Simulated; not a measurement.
# Optical response of NaTcO4, part 2 of 2

Wanted: where NaTcO4 starts to absorb, how strongly, and its refractive index.

DFT, PBE, plane-wave PAW, default files, scalar-relativistic, independent-particle optical response without local fields.

So far, electronic dielectric constant ε∞, mean over x, y and z (by symmetry where fewer were run): step 3 (spectrum) 5.09.

## Step 4: Static response with local fields

Perturbation theory gives the static response with local fields and the functional's kernel, and it needs no empty bands.

This step: DFT, PBE, plane-wave PAW, default files, scalar-relativistic, static field response by perturbation theory with local fields.

Input file input.yaml:

```yaml
crystal:
  lattice:
    - [-2.64725, 2.64725, 5.8735]
    - [2.64725, -2.64725, 5.8735]
    - [2.64725, 2.64725, -5.8735]
  atoms:
    - { symbol: Tc, position: [0.5, 0.5, 0.0] }
    - { symbol: Tc, position: [0.25, 0.75, 0.5] }
    - { symbol: Na, position: [0.0, 0.0, 0.0] }
    - { symbol: Na, position: [0.75, 0.25, 0.5] }
    - { symbol: O, position: [0.56803, 0.96157, 0.86484] }
    - { symbol: O, position: [0.45319, 0.81803, 0.10646] }
    - { symbol: O, position: [0.09673, 0.70319, 0.13516] }
    - { symbol: O, position: [0.71157, 0.34673, 0.89354] }
    - { symbol: O, position: [0.18197, 0.28843, 0.63516] }
    - { symbol: O, position: [0.29681, 0.43197, 0.39354] }
    - { symbol: O, position: [0.65327, 0.54681, 0.36484] }
    - { symbol: O, position: [0.03843, 0.90327, 0.60646] }
kpoints:
  mp_grid: { grid: [6, 6, 6] }
scf:
  occupations: { method: fixed }
hamiltonian:
  xc: pbe
  pseudopotentials: { kind: paw }
dielectric: {}
```

Launch:

```
$ dft run input.yaml --threads 4 --pin off --max-ram 8192MiB --backend cpu --events-out ev --progress --plain --runs-dir out
```

Numbers of over 12 decimals in the logs are rounded to 6 here.

The program printed:

```text
[...]
Crystal: 12 atoms, lattice volume = 164.644 Å³
Basis set: ecut = 500 eV, 4197 PW (Γ), exchange–correlation on 120×120×120 points (8 copies of the dense FFT grid, shifted against one another)
Bands: 60, of which v1, the nominal top of the filled ones, is band 48 counted from 1 (47 counted from 0)
Symmetry: 8 space group operations
k-points: 112 of 216 (irreducible under 1 space group operation, time reversal used)
[...]
SCF iter   1: F=—  HF=-18310.854160 eV  |F-HF|=—  |Δ(HF+E_count)|=         —  Δρ=6.73e-2  dr2=5.55e0  ethr=3.10e-3  ⟨swp⟩=4.0  Hψ=20694  notcnv=0  defer=896
[...]
SCF iter  12: F=-18308.739364 eV  HF=-18308.739364 eV  |F-HF|=3.27e-11  |Δ(HF+E_count)|=  4.55e-10  Δρ=1.49e-7  dr2=3.19e-11  ethr=1.00e-12  ⟨swp⟩=10.8  Hψ=22474  notcnv=0
SCF 1 converged in 12 iterations: F = -18308.739364 eV  dr2 = 3.19e-11
[...]
DFPT response loops at Γ: preconditioner auto → Resta (q_TF=auto, 2.494 Å⁻¹)  ε∞=4.6 (no band partly filled); β = 1.00, the filter's whole step (`scf.mixing.beta` (0.50) is not read by the response loops at its default; to damp them type it under 1.00, their step now; it binds the ground state too); Broyden in place of MSR1
SCF converged after 12 iterations
Free energy (F): -18308.739364 eV
[...]
Internal energy: -18308.739364 eV  (E = F + TS)
E sigma→0 (E₀):  -18308.739364 eV
Fermi energy:    3.978089 eV
[...]
--- Band table (eV; the first three rows and the last of 112) ---
  k-point 0: bands = [... 44 lower, 3.2339, 3.7877, 3.9781, 3.9781, 6.8668, 7.1422, 7.6650, 7.6733, ... 8 higher]
  k-point 1: bands = [... 44 lower, 3.3833, 3.6909, 3.7920, 3.9605, 7.0001, 7.2308, 7.6381, 7.6845, ... 8 higher]
  k-point 2: bands = [... 44 lower, 3.4469, 3.5350, 3.5839, 3.8322, 7.2491, 7.4423, 7.5599, 7.7011, ... 8 higher]
  k-point 111: bands = [... 44 lower, 3.7644, 3.7644, 3.8301, 3.8301, 7.1069, 7.1069, 7.4574, 7.4574, ... 8 higher]
--- Dielectric response (ions clamped): 2 representative field directions + reference, on 112 of 216 k-points (Σ response iterations 21) ---
  k mesh reduced under 1 symmetry operation, with k and −k counted as one. Each operation leaves every solved perturbation unchanged. A smaller set is not considered because the run solves the response to a homogeneous field
  ε∞ (high-frequency dielectric tensor):
        3.079141     0.000000    -0.000000
       -0.000000     3.079141     0.000000
        0.000000     0.000000     3.344546
  Born effective charges Z* (e; rows j = field, columns β = displacement):
    site 0:
         3.12498   -0.27340    0.00000
         0.27340    3.12498    0.00000
        -0.00000   -0.00000    3.96556
    site 1:
         3.12498   -0.27340    0.00000
         0.27340    3.12498    0.00000
        -0.00000   -0.00000    3.96556
    site 2:
         1.42352    0.06587    0.00000
        -0.06587    1.42352    0.00000
         0.00000   -0.00000    1.27495
    site 3:
         1.42352    0.06587    0.00000
        -0.06587    1.42352    0.00000
         0.00000   -0.00000    1.27495
    site 4:
        -0.90057   -0.42684   -0.53459
        -0.53060   -1.37369   -0.54688
        -0.46396   -0.68506   -1.31013
    site 5:
        -1.37369    0.53060   -0.54688
         0.42684   -0.90057    0.53459
        -0.68506    0.46396   -1.31013
    site 6:
        -0.90057   -0.42684    0.53459
        -0.53060   -1.37369    0.54688
         0.46396    0.68506   -1.31013
    site 7:
        -1.37369    0.53060    0.54688
         0.42684   -0.90057   -0.53459
         0.68506   -0.46396   -1.31013
    site 8:
        -0.90057   -0.42684   -0.53459
        -0.53060   -1.37369   -0.54688
        -0.46396   -0.68506   -1.31013
    site 9:
        -1.37369    0.53060   -0.54688
         0.42684   -0.90057    0.53459
        -0.68506    0.46396   -1.31013
    site 10:
        -0.90057   -0.42684    0.53459
        -0.53060   -1.37369    0.54688
         0.46396    0.68506   -1.31013
    site 11:
        -1.37369    0.53060    0.54688
         0.42684   -0.90057   -0.53459
         0.68506   -0.46396   -1.31013
  Z* charge neutrality: 9.162e-6 e pre-enforcement
  k-mesh period / interband length: 31.8 Å / 1.05 Å = 30.12 at k = (-0.5000, -0.5000, -0.5000), direct gap 3.277 eV — 14 or more, which is no proof of convergence
```

It took 4.1 min on 4 threads of AMD EPYC 7R13 (Zen 3), shared host; peak memory 4.7 GiB; 16 min of CPU time.

Numbers from this step:

* electronic dielectric constant ε∞, mean over x, y and z (by symmetry where fewer were run): 3.168

ε∞ with local fields:

```
3.08 0.00 0.00
0.00 3.08 0.00
0.00 0.00 3.34
```

Diagonal elements. Born, by row:

```csv
atom,Z*xx (e),Z*yy (e),Z*zz (e)
Tc1,3.125,3.125,3.966
Tc2,3.125,3.125,3.966
Na3,1.424,1.424,1.275
Na4,1.424,1.424,1.275
O5,-0.901,-1.374,-1.31
O6,-1.374,-0.901,-1.31
O7,-0.901,-1.374,-1.31
O8,-1.374,-0.901,-1.31
O9,-0.901,-1.374,-1.31
O10,-1.374,-0.901,-1.31
O11,-0.901,-1.374,-1.31
O12,-1.374,-0.901,-1.31
```

The principal values of the ε∞ with local fields are 3.08, 3.08 and 3.34.

## Step 5: What came out

```yaml
gap_on_the_path: 2.89 eV
least_direct_gap_on_the_path: 2.89 eV
electronic_dielectric_constant_eps_infinity_mean_over_x_y_and_z_by_symmetry_where_fewer_were_run_independent_particles: 5.09
absorption_onset_first_axis_alpha_over_1e4_cm_minus1_or_the_direct_gap_if_that_lies_higher: 3.16 eV
main_peak_of_im_epsilon_first_axis: 3.77 eV
centre_of_weight_of_the_strongest_loss_peak_in_the_window_first_axis: 8.77 eV
photocurrent_from_vertical_transitions_in_a_film_500_nm_thick_on_a_perfect_mirror_two_passes_am1p5g_no_front_reflection_all_carriers_collected: 1.33 mA/cm²
electronic_dielectric_constant_eps_infinity_mean_over_x_y_and_z_by_symmetry_where_fewer_were_run_static_response_with_local_fields: 3.17
```

**Reading.** At this level (PBE, independent particles) NaTcO4 has a mean ε∞ = 5.09 (3.17 with local fields) and n = 2.28 at 1550 nm (E ∥ x); absorption sets in near 3.2 eV, and Im ε peaks at 3.8 eV (E ∥ x). The gap on the path is direct, 2.89 eV. The absorption coefficient passes 10⁴ cm⁻¹ at 3.16 eV, inside the visible range. The strongest loss structure up to 14 eV has its centre of weight at 8.8 eV; a free-electron gas of the 43.6 electrons in the f-sum would put its plasmon at 19.1 eV. Distinct maxima of Im ε, read by a parabola through the highest points, lie at 3.77 eV (11), 6.99 eV (7.0), 7.47 eV (8.8) and 9.50 eV (3.4) for E ∥ x or y. The f-sum over the summed bands holds 43.6 of the cell's 96 electrons outside the frozen cores, 48 of which lie in bands more than 12 eV below the Fermi level, whose transitions come at higher energies. Up to 14 eV the strength has a mean oscillator energy of 6.5 eV, and these transitions give 85 % of ε∞ − 1 along x; the rest comes from higher ones. Through 1 µm of it, D65 light comes out colourless, dimmed by reflection (x = 0.319, y = 0.337; 69 % transmitted). With local fields and the functional's kernel the static response is 3.17 against 5.09 for independent particles (-38 %). In the base spectrum excitons and phonon-assisted transitions are missing, and so are local fields; PBE gaps are as a rule too small, which pulls the onset down and ε∞ up. In the base run ε includes the program's bounded estimate of what the bands above those summed add.

[Logs are printed without paths, hosts, clocks, repeated set-up lines and the standing remarks that a program may print on its own settings, such as how far it seeks lower states.]

[Hosts, paths, dates, database ids (printed as entryN), source tags and the programs' standing remarks are cut or masked in the printed files.]
